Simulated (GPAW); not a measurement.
## BP: what the settings do to the optical spectrum

Aim: to see which settings the spectrum of BP depends on, and what each costs.

Program: GPAW 26.7.0. Level of theory: DFT, PBE, plane-wave PAW (GPAW data sets), scalar-relativistic, RPA, optical limit. Results are calculated unless marked as measured.

Most raw output is cut from this account.

## (1) The starting structure

It takes space group F-43m (No. 216, cubic). Conventional cell: a = 4.538 Å, b = 4.538 Å, c = 4.538 Å, α = 90.00°, β = 90.00°, γ = 90.00°. P has 4 B at 1.97 Å nearest. Nearest to B lie 4 P at 1.97 Å. Farther neighbours are not listed.

Structure file:

```
P B
1.0
     0.00000    2.26900    2.26900
     2.26900    0.00000    2.26900
     2.26900    2.26900    0.00000
P B
1 1
Cartesian
  3.4035 3.4035 3.4035
  0.0000 0.0000 0.0000
```

## (2) Bands for the response

The response needs many more empty bands than the density does.

This step: DFT, PBE, plane-wave PAW (GPAW data sets), scalar-relativistic, bands at fixed density (GPAW 26.7.0).

Contents of nscf.py:

```python
from ase.dft.bandgap import bandgap
from gpaw import GPAW, FermiDirac

calc = GPAW('gs.gpw').fixed_density(kpts={'size': (15, 15, 15), 'gamma': True}, nbands=26, convergence={'bands': 20},
                                    occupations=FermiDirac(0.001), txt='nscf.txt')
print('gap (eV)', bandgap(calc, output=None)[0])
print('direct gap (eV)', bandgap(calc, direct=True, output=None)[0])
print('top band over the Fermi level (eV)', min(calc.get_eigenvalues(kpt=k)[19] for k in range(len(calc.get_ibz_k_points()))) - calc.get_fermi_level())
calc.write('full.gpw', mode='all')
```

Launch:

```sh
$ OMP_NUM_THREADS=1 python nscf.py
```

Wall time 32 s (1 thread of Arm Neoverse V2, shared host); peak memory 0.18 GiB.

This step gave:

* gap on the k-mesh: 1.245 eV
* direct gap on the mesh: 3.406 eV

## (3) Dielectric function, RPA

Transitions between filled and empty bands, summed over the zone, give the optical response, so mesh, band count and broadening shape it.

The induced potential is part of this response.

This step: DFT, PBE, plane-wave PAW (GPAW data sets), scalar-relativistic, RPA, optical limit (GPAW 26.7.0).

Contents of df.py:

```python
from gpaw.response.df import DielectricFunction

df = DielectricFunction('full.gpw', frequencies={'type': 'nonlinear', 'domega0': 0.03, 'omega2': 8},
                        ecut=70,
                        eta=0.12,
                        nbands=20,
                        txt='df.txt')
for direction in ['x']:
    df.get_dielectric_function(xc='RPA', direction=direction, filename=f'df_{direction}.csv')
```

Launch:

```sh
$ OMP_NUM_THREADS=1 python df.py
```

Wall time 4.6 s (1 thread); peak memory 0.21 GiB.

Numbers from this step:

| Item | Value |
| --- | --- |
| electronic dielectric constant ε∞, mean over x, y and z (by symmetry where fewer were run) | 8.816 |
| main peak of Im epsilon, first axis | 5.794 eV |

The Im ε, E ∥ x has structure finer than the step of the table below, so its rows give means over 0.5 eV, whole bins alone (the curve runs from 0 to 14.0 eV). Peaks (eV: height): 5.82: 30.4, 6.44: 30.0.

Values under the direct gap are tails of Lorentzian lines. Table of Im ε, E ∥ x by photon energy; means over each step:

```
photon energy (eV)  Im ε, E ∥ x
               0.5       0.0273
               1.0       0.0579
               1.5       0.0960
               2.0        0.150
               2.5        0.242
               3.0        0.481
               3.5         2.17
               4.0         4.23
               4.5         6.86
               5.0         10.3
               5.5         20.3
               6.0         23.7
               6.5         23.3
               7.0         11.8
               7.5         7.26
               8.0         7.29
               8.5         7.65
               9.0         5.23
               9.5         3.26
              10.0         2.67
              10.5         2.98
              11.0         2.84
              11.5         2.25
              12.0         1.51
              12.5         1.56
              13.0         1.47
              13.5         1.32
```

## (4) Scissors of 0.25 eV

The gap is opened by hand; the transitions move up and the static response falls.

df.py: that of step 3 with these lines changed.

```diff
@@ -6,2 +6,3 @@
                         nbands=20,
+                        eshift=0.25,
                         txt='df.txt')
```

Launch:

```sh
$ OMP_NUM_THREADS=1 python df.py
```

Elapsed: 4.7 s, on 1 thread; peak memory 0.21 GiB.

Read-outs, printed or worked out from the files:

```
electronic dielectric constant ε∞, mean over x, y and z (by symmetry where fewer were run) : 8.518
main peak of Im epsilon, first axis                                                        : 6.043 eV
```

The Im ε has structure finer than the step of the table below, so its rows give means over 0.5 eV, whole bins alone (the curve runs from 0 to 14.0 eV). Peaks (eV: height): base run 5.82: 30.4, 6.44: 30.0; scissors of 0.25 eV 6.02: 30.3, 6.66: 29.8.

The runs together. Table of Im ε by photon energy; means over each step:

```
photon energy (eV)  base run  scissors of 0.25 eV
               0.5    0.0273               0.0238
               1.0    0.0579               0.0502
               1.5    0.0960               0.0822
               2.0     0.150                0.126
               2.5     0.242                0.193
               3.0     0.481                0.328
               3.5      2.17                0.930
               4.0      4.23                 3.52
               4.5      6.86                 5.73
               5.0      10.3                 8.03
               5.5      20.3                 13.5
               6.0      23.7                 26.1
               6.5      23.3                 23.5
               7.0      11.8                 16.6
               7.5      7.26                 8.96
               8.0      7.29                 6.83
               8.5      7.65                 8.10
               9.0      5.23                 6.41
               9.5      3.26                 4.13
              10.0      2.67                 2.76
              10.5      2.98                 2.75
              11.0      2.84                 3.07
              11.5      2.25                 2.58
              12.0      1.51                 1.80
              12.5      1.56                 1.51
              13.0      1.47                 1.55
              13.5      1.32                 1.42
```

ε∞ goes from 8.82 to 8.52 and the main peak goes from 5.79 to 6.04 eV, at about the same cost with the bands' step included (this step alone took 4.7 s, against 4.6 s).

## (5) Scissors of 0.5 eV

df.py: that of step 4 with these lines changed.

```diff
@@ -6,3 +6,3 @@
                         nbands=20,
-                        eshift=0.25,
+                        eshift=0.5,
                         txt='df.txt')
```

Launch:

```sh
$ OMP_NUM_THREADS=1 python df.py
```

It took 4.7 s on 1 thread; peak memory 0.21 GiB.

This step gave:

```
electronic dielectric constant ε∞, mean over x, y and z (by symmetry where fewer were run) : 8.242
main peak of Im epsilon, first axis                                                        : 6.292 eV
```

The Im ε has structure finer than the step of the table below, so its rows give means over 0.5 eV, whole bins alone (the curve runs from 0 to 14.0 eV). Peaks (eV: height): base run 5.82: 30.4, 6.44: 30.0; scissors of 0.5 eV 6.28: 30.5, 6.93: 30.1.

The runs together. Im ε against photon energy; means over each step:

| photon energy (eV) | base run | scissors of 0.5 eV |
| --- | --- | --- |
| 0.5 | 0.0273 | 0.0209 |
| 1.0 | 0.0579 | 0.0438 |
| 1.5 | 0.0960 | 0.0711 |
| 2.0 | 0.150 | 0.107 |
| 2.5 | 0.242 | 0.159 |
| 3.0 | 0.481 | 0.250 |
| 3.5 | 2.17 | 0.488 |
| 4.0 | 4.23 | 2.18 |
| 4.5 | 6.86 | 4.24 |
| 5.0 | 10.3 | 6.88 |
| 5.5 | 20.3 | 10.3 |
| 6.0 | 23.7 | 20.3 |
| 6.5 | 23.3 | 23.7 |
| 7.0 | 11.8 | 23.3 |
| 7.5 | 7.26 | 11.8 |
| 8.0 | 7.29 | 7.28 |
| 8.5 | 7.65 | 7.30 |
| 9.0 | 5.23 | 7.66 |
| 9.5 | 3.26 | 5.25 |
| 10.0 | 2.67 | 3.27 |
| 10.5 | 2.98 | 2.68 |
| 11.0 | 2.84 | 2.99 |
| 11.5 | 2.25 | 2.84 |
| 12.0 | 1.51 | 2.27 |
| 12.5 | 1.56 | 1.51 |
| 13.0 | 1.47 | 1.57 |
| 13.5 | 1.32 | 1.48 |

ε∞ goes from 8.82 to 8.24 and the main peak goes from 5.79 to 6.29 eV, at about the same cost with the bands' step included (this step alone took 4.7 s, against 4.6 s).

## (6) Scissors of 0.75 eV

A scissors shift moves all empty bands up rigidly, as a cheap stand-in for the quasiparticle correction.

df.py: that of step 5 with these lines changed.

```diff
@@ -6,3 +6,3 @@
                         nbands=20,
-                        eshift=0.5,
+                        eshift=0.75,
                         txt='df.txt')
```

Launch:

```sh
$ OMP_NUM_THREADS=1 python df.py
```

Run time: 4.7 s. Hardware: 1 thread; peak memory 0.21 GiB.

This step gave:

| Item | Value |
| --- | --- |
| electronic dielectric constant ε∞, mean over x, y and z (by symmetry where fewer were run) | 7.987 |
| main peak of Im epsilon, first axis | 6.542 eV |

The Im ε has structure finer than the step of the table below, so its rows give means over 0.5 eV, whole bins alone (the curve runs from 0 to 14.0 eV). Peaks (eV: height): base run 5.82: 30.4, 6.44: 30.0; scissors of 0.75 eV 6.55: 30.5, 7.15: 29.7.

The runs together. Im ε against photon energy; means over each step:

| photon energy (eV) | base run | scissors of 0.75 eV |
| --- | --- | --- |
| 0.5 | 0.0273 | 0.0185 |
| 1.0 | 0.0579 | 0.0386 |
| 1.5 | 0.0960 | 0.0621 |
| 2.0 | 0.150 | 0.0921 |
| 2.5 | 0.242 | 0.134 |
| 3.0 | 0.481 | 0.200 |
| 3.5 | 2.17 | 0.334 |
| 4.0 | 4.23 | 0.936 |
| 4.5 | 6.86 | 3.53 |
| 5.0 | 10.3 | 5.73 |
| 5.5 | 20.3 | 8.04 |
| 6.0 | 23.7 | 13.5 |
| 6.5 | 23.3 | 26.1 |
| 7.0 | 11.8 | 23.5 |
| 7.5 | 7.26 | 16.6 |
| 8.0 | 7.29 | 8.98 |
| 8.5 | 7.65 | 6.85 |
| 9.0 | 5.23 | 8.11 |
| 9.5 | 3.26 | 6.44 |
| 10.0 | 2.67 | 4.13 |
| 10.5 | 2.98 | 2.77 |
| 11.0 | 2.84 | 2.76 |
| 11.5 | 2.25 | 3.08 |
| 12.0 | 1.51 | 2.59 |
| 12.5 | 1.56 | 1.81 |
| 13.0 | 1.47 | 1.52 |
| 13.5 | 1.32 | 1.56 |

ε∞ goes from 8.82 to 7.99 and the main peak goes from 5.79 to 6.54 eV, at about the same cost with the bands' step included (this step alone took 4.7 s, against 4.6 s).

## (7) Scissors of 1 eV

df.py: that of step 6 with these lines changed.

```diff
@@ -6,3 +6,3 @@
                         nbands=20,
-                        eshift=0.75,
+                        eshift=1,
                         txt='df.txt')
```

Launch:

```sh
$ OMP_NUM_THREADS=1 python df.py
```

Run time: 4.7 s. Hardware: 1 thread; peak memory 0.21 GiB.

Read-outs, printed or worked out from the files:

| Property | Result |
| --- | --- |
| electronic dielectric constant ε∞, mean over x, y and z (by symmetry where fewer were run) | 7.751 |
| main peak of Im epsilon, first axis | 6.794 eV |

The Im ε has structure finer than the step of the table below, so its rows give means over 0.5 eV, whole bins alone (the curve runs from 0 to 14.0 eV). Peaks (eV: height): base run 5.82: 30.4, 6.44: 30.0; scissors of 1 eV 6.82: 30.3, 7.44: 30.1.

The runs together. Table of Im ε by photon energy; means over each step:

| photon energy (eV) | base run | scissors of 1 eV |
| --- | --- | --- |
| 0.5 | 0.0273 | 0.0165 |
| 1.0 | 0.0579 | 0.0342 |
| 1.5 | 0.0960 | 0.0547 |
| 2.0 | 0.150 | 0.0801 |
| 2.5 | 0.242 | 0.115 |
| 3.0 | 0.481 | 0.166 |
| 3.5 | 2.17 | 0.256 |
| 4.0 | 4.23 | 0.493 |
| 4.5 | 6.86 | 2.18 |
| 5.0 | 10.3 | 4.25 |
| 5.5 | 20.3 | 6.87 |
| 6.0 | 23.7 | 10.3 |
| 6.5 | 23.3 | 20.4 |
| 7.0 | 11.8 | 23.8 |
| 7.5 | 7.26 | 23.4 |
| 8.0 | 7.29 | 11.8 |
| 8.5 | 7.65 | 7.29 |
| 9.0 | 5.23 | 7.32 |
| 9.5 | 3.26 | 7.68 |
| 10.0 | 2.67 | 5.26 |
| 10.5 | 2.98 | 3.29 |
| 11.0 | 2.84 | 2.69 |
| 11.5 | 2.25 | 3.00 |
| 12.0 | 1.51 | 2.86 |
| 12.5 | 1.56 | 2.27 |
| 13.0 | 1.47 | 1.52 |
| 13.5 | 1.32 | 1.57 |

ε∞ goes from 8.82 to 7.75 and the main peak goes from 5.79 to 6.79 eV, at about the same cost with the bands' step included (this step alone took 4.7 s, against 4.6 s).

## (8) Scissors of 1.5 eV

df.py: that of step 7 with these lines changed.

```diff
@@ -6,3 +6,3 @@
                         nbands=20,
-                        eshift=1,
+                        eshift=1.5,
                         txt='df.txt')
```

Launch:

```sh
$ OMP_NUM_THREADS=1 python df.py
```

The job ended after 4.7 s (1 thread; peak memory 0.21 GiB).

Numbers from this step:

| Quantity | Value |
| --- | --- |
| electronic dielectric constant ε∞, mean over x, y and z (by symmetry where fewer were run) | 7.327 |
| main peak of Im epsilon, first axis | 7.294 eV |

The Im ε has structure finer than the step of the table below, so its rows give means over 0.5 eV, whole bins alone (the curve runs from 0 to 14.0 eV). Peaks (eV: height): base run 5.82: 30.4, 6.44: 30.0; scissors of 1.5 eV 7.27: 30.3, 7.91: 29.8.

The runs together. The Im ε by photon energy; means over each step:

```
photon energy (eV)  base run  scissors of 1.5 eV
               0.5    0.0273              0.0132
               1.0    0.0579              0.0273
               1.5    0.0960              0.0432
               2.0     0.150              0.0622
               2.5     0.242              0.0866
               3.0     0.481               0.120
               3.5      2.17               0.171
               4.0      4.23               0.260
               4.5      6.86               0.497
               5.0      10.3                2.19
               5.5      20.3                4.26
               6.0      23.7                6.89
               6.5      23.3                10.3
               7.0      11.8                20.4
               7.5      7.26                23.8
               8.0      7.29                23.4
               8.5      7.65                11.9
               9.0      5.23                7.31
               9.5      3.26                7.34
              10.0      2.67                7.70
              10.5      2.98                5.28
              11.0      2.84                3.30
              11.5      2.25                2.70
              12.0      1.51                3.01
              12.5      1.56                2.87
              13.0      1.47                2.28
              13.5      1.32                1.52
```

ε∞ goes from 8.82 to 7.33 and the main peak goes from 5.79 to 7.29 eV, at about the same cost with the bands' step included (this step alone took 4.7 s, against 4.6 s).

## (9) Runs side by side

Times include the step that made the bands; memory is that of the last step alone.

Times are for 1 thread of Arm Neoverse V2, shared host. The runs compared:

```csv
no.,run,"electronic dielectric constant ε∞, mean over x, y and z (by symmetry where fewer were run)","main peak of Im epsilon, first axis (eV)",time,memory (GiB)
1,"dielectric function, RPA",8.816,5.794,36 s,0.21
2,scissors of 0.25 eV,8.518,6.043,36 s,0.21
3,scissors of 0.5 eV,8.242,6.292,36 s,0.21
4,scissors of 0.75 eV,7.987,6.542,36 s,0.21
5,scissors of 1 eV,7.751,6.794,36 s,0.21
6,scissors of 1.5 eV,7.327,7.294,36 s,0.21
```

## (10) Summary of results

```yaml
electronic_dielectric_constant_eps_infinity_mean_over_x_y_and_z_by_symmetry_where_fewer_were_run_rpa: 8.82
main_peak_of_im_epsilon_first_axis: 5.79 eV
```

**Reading.** ε∞ moves most in “scissors of 1.5 eV” (-17 %), “scissors of 1 eV” (-12 %) and “scissors of 0.75 eV” (-9 %). On the mesh the gap is 1.25 eV and the least direct gap 3.41 eV, so on this mesh the band edges lie at different points. Across the runs of step 9 the electronic dielectric constant ε∞, mean over x, y and z (by symmetry where fewer were run) runs from 7.33 (scissors of 1.5 eV) to 8.82 (dielectric function, RPA). Excitons and phonon-assisted transitions are missing; PBE gaps are as a rule too small, which pulls the onset down and ε∞ up. The sum runs over mesh points, so small or evenly spaced maxima can still be ripples of the mesh.

[Machine, clock and banner lines and Python warnings are left out of the logs.]

[Logs are printed without paths, hosts, clocks, repeated set-up lines and the standing remarks that a program may print on its own settings, such as how far it seeks lower states.]

[Hosts, paths, dates, database ids (printed as entryN), source tags and the programs' standing remarks are cut or masked in the printed files.]
